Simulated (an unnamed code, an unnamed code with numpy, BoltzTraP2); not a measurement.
# BaGaSnH: |S| of holes against n = N_ionised, fitted and tested on a withheld row

System: BaGaSnH, 1 Ba, 1 Ga, 1 Sn and 1 H in the cell, space group P3m1. Cell as run: a = 4.530, b = 4.530, c = 5.215 Å, angles 90.0, 90.0, 120.0°, 4 atoms. From the study “BaGaSnH: polar coupling, polarons and model mobilities”.

Method: DFT PBEsol, scalar-relativistic, plane waves, PAW (unnamed code). Settings shared by all rows: cutoff 420 eV. The relaxation-time mobilities include in-scattering, computed again from the inputs after a first pass without it. The continuum model cannot tell whether a carrier traps itself on a few atoms, as holes do in many halides and oxides. Two models stand side by side: the polaron model dresses the carrier and counts polar modes alone, while the relaxation-time model keeps the bare mass and adds acoustic and impurity scattering, so their mobilities need not agree. Hellwarth's formula also reads low where kT is well under the phonon energy, by about 3kT/2ħω. These are closed-form models on parabolic, isotropic bands, good for trends.

Parabolic valleys; elastic rates added, polar scattering with in-scattering (Rode's ladder).

Computed values, one withheld:

```tsv
n = N_ionised (cm⁻³)	|S| of holes (μV/K)
1.000e15	929
1.000e16	735
1.000e17	?
1.000e18	371
1.000e19	199
1.000e20	70
```

**Question.** Choose a law, fit it, and give the withheld |S| of holes (n = N_ionised = 1.000e17 cm⁻³).

**Law.** For a non-degenerate semiconductor the Seebeck coefficient moves by (k/e) ln 10 = 198 μV/K for each decade of carriers, a straight line in log10 n. Only rows with |S| over 200 μV/K (a picked bound, near the onset of degeneracy) and past any maximum of |S| are used. In symbols, S = c0 + c1 log10 n, with |S| of holes in μV/K.

**Fit.** Least squares on 3 rows: the means are 16.3333 for log10 n and 678.333 for the value; the sums about the means are Sxx = 4.66667 and Sxy = -865.333. So c1 = Sxy/Sxx = -185.43 and c0 = 678.333 − c1 × 16.3333 = 3707.

```tsv
n = N_ionised (cm⁻³)	log10 n	computed	fit	computed − fit
1.000e15	15	929	925.5	3.5
1.000e16	16	735	740.1	-5.1
1.000e18	18	371	369.3	1.7
```

The slope is -185 μV/K a decade, 93 % of the non-degenerate 198.

**Prediction.** At n = N_ionised = 1.000e17 cm⁻³, log10 n = 17, so the law predicts 554.7 μV/K. The computed value is 548 μV/K, 6.7 below the prediction (1.2 % of it). The row lies between fitted rows, so this is an interpolation.

Measured cost of this study's runs, whether or not they are used above (PBEsol, BaGaSnH, 4 atoms), all on 2 threads of AMD EPYC 9R45 (Zen 5), shared host:

| program | run | k-mesh | cutoff | dense mesh | runs | wall time |
| --- | --- | --- | --- | --- | --- | --- |
| unnamed code | SCF | 6×6×4 | 420 eV | – | 1 | 1.2 s |
| unnamed code | cell relaxation | 9×9×8 | 420 eV | – | 2 | 16 to 30 s each |
| unnamed code | SCF, dense-mesh levels and bands, from a saved state | 9×9×8 | 420 eV | 18×18×12 | 1 | 16 s |
| unnamed code | SCF and states at listed k-points, from a saved state | 9×9×8 | 420 eV | – | 1 | 10 s |
| BoltzTraP2 | BoltzTraP2 interpolation and integration | – | – | 18×18×12 | 1 | 4.2 s |
| unnamed code | relaxation of atoms and states at listed k-points | 9×9×6 | 420 eV | – | 6 | 13 to 29 s each |
| unnamed code | SCF | 9×9×6 | 420 eV | – | 1 | 2.6 s |
| unnamed code | DFPT phonons | 9×9×8 | 420 eV | – | 1 | 2.9 min |

[Launcher and loader lines and one remark on files are left out of these logs.]

[Logs are printed without paths, hosts, clocks, repeated set-up lines and the standing remarks that a program may print on its own settings, such as how far it seeks lower states.]

[Hosts, paths, dates, database ids (printed as entryN), source tags and the programs' standing remarks are cut or masked in the printed files.]
